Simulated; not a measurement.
# Mg (P6_3/mmc, 2 atoms in the cell): stress along the axis against strain, fitted and tested on a withheld row

System: Mg (P6_3/mmc, 2 atoms in the cell), 2 Mg in the cell. From the study “Mg (P6_3/mmc, 2 atoms in the cell) under uniaxial strain along c”.

Method: DFT LDA, scalar-relativistic, plane waves, PAW; PAW set soft_1. Settings shared by all rows: cutoff 420 eV, 15×15×8 k-mesh. The PAW files were made for PBE; the program adapts parts of them to the functional of the run, but their partial waves stay those of PBE, an approximation that was not tested in this session. Only the zone centre was solved, so an instability at another wavevector cannot show here.

Stress is positive in compression; energies are extrapolated to zero smearing, and E0 is that at rest; the edges not held and the atoms are relaxed in each cell; all runs use 15×15×8 k points and Methfessel-Paxton smearing of 0.2 eV.

Results; the value marked ? is withheld:

```tsv
strain (%)	stress along the axis (GPa)
-4	3.596
-3	2.651
-2	1.653
-1	0.748
0	-0.001
1	-0.672
2	-1.252
3	?
4	-2.075
```

**Question.** Fit the rows given and predict the stress along the axis at strain = 3 %.

**Law.** Hooke's law makes the stress proportional to the strain at first, and higher-order elasticity bends the line, so a cubic is fitted; stress is positive in compression. In symbols, σ = c0 + c1 x + c2 x² + c3 x³, x in %, with stress along the axis in GPa.

**Fit.** Least squares on 8 rows gives c0 = 0.0028505, c1 = -0.73549, c2 = 0.048231 and c3 = 0.0015213.

```tsv
strain (%)	computed	fit	computed − fit
-4	3.596	3.6191	-0.0231
-3	2.651	2.6023	0.0487
-2	1.653	1.6546	-0.0016
-1	0.748	0.7851	-0.0371
0	-0.001	0.0029	-0.0039
1	-0.672	-0.6829	0.0109
2	-1.252	-1.2630	0.0110
4	-2.075	-2.0701	-0.0049
```

The slope at zero strain gives a Young’s modulus of −100 c1 = 73.5 GPa along c.

**Prediction.** At strain = 3 % the law predicts -1.7285 GPa. The computed value is -1.713 GPa, 0.0155 above the prediction (0.9 % of it). The row lies between fitted rows, so this is an interpolation. The miss is smaller than the rms residual of the fit, 0.0239.

Wall times in the study that this comes from, which may hold more runs than are used here (LDA, Mg, 2 atoms, k-mesh 15×15×8, cutoff 420 eV), all on 4 threads of Intel Xeon at 2.50GHz (Skylake/Cascade Lake), shared host:

| run | runs | wall time |
| --- | --- | --- |
| cell relaxation | 10 | 8.4 to 19 s each |
| DFPT phonons | 9 | 21 to 23 s each |

[Logs are printed without paths, hosts, clocks, repeated set-up lines and the standing remarks that a program may print on its own settings, such as how far it seeks lower states.]

[Hosts, paths, dates, database ids (printed as entryN), source tags and the programs' standing remarks are cut or masked in the printed files.]
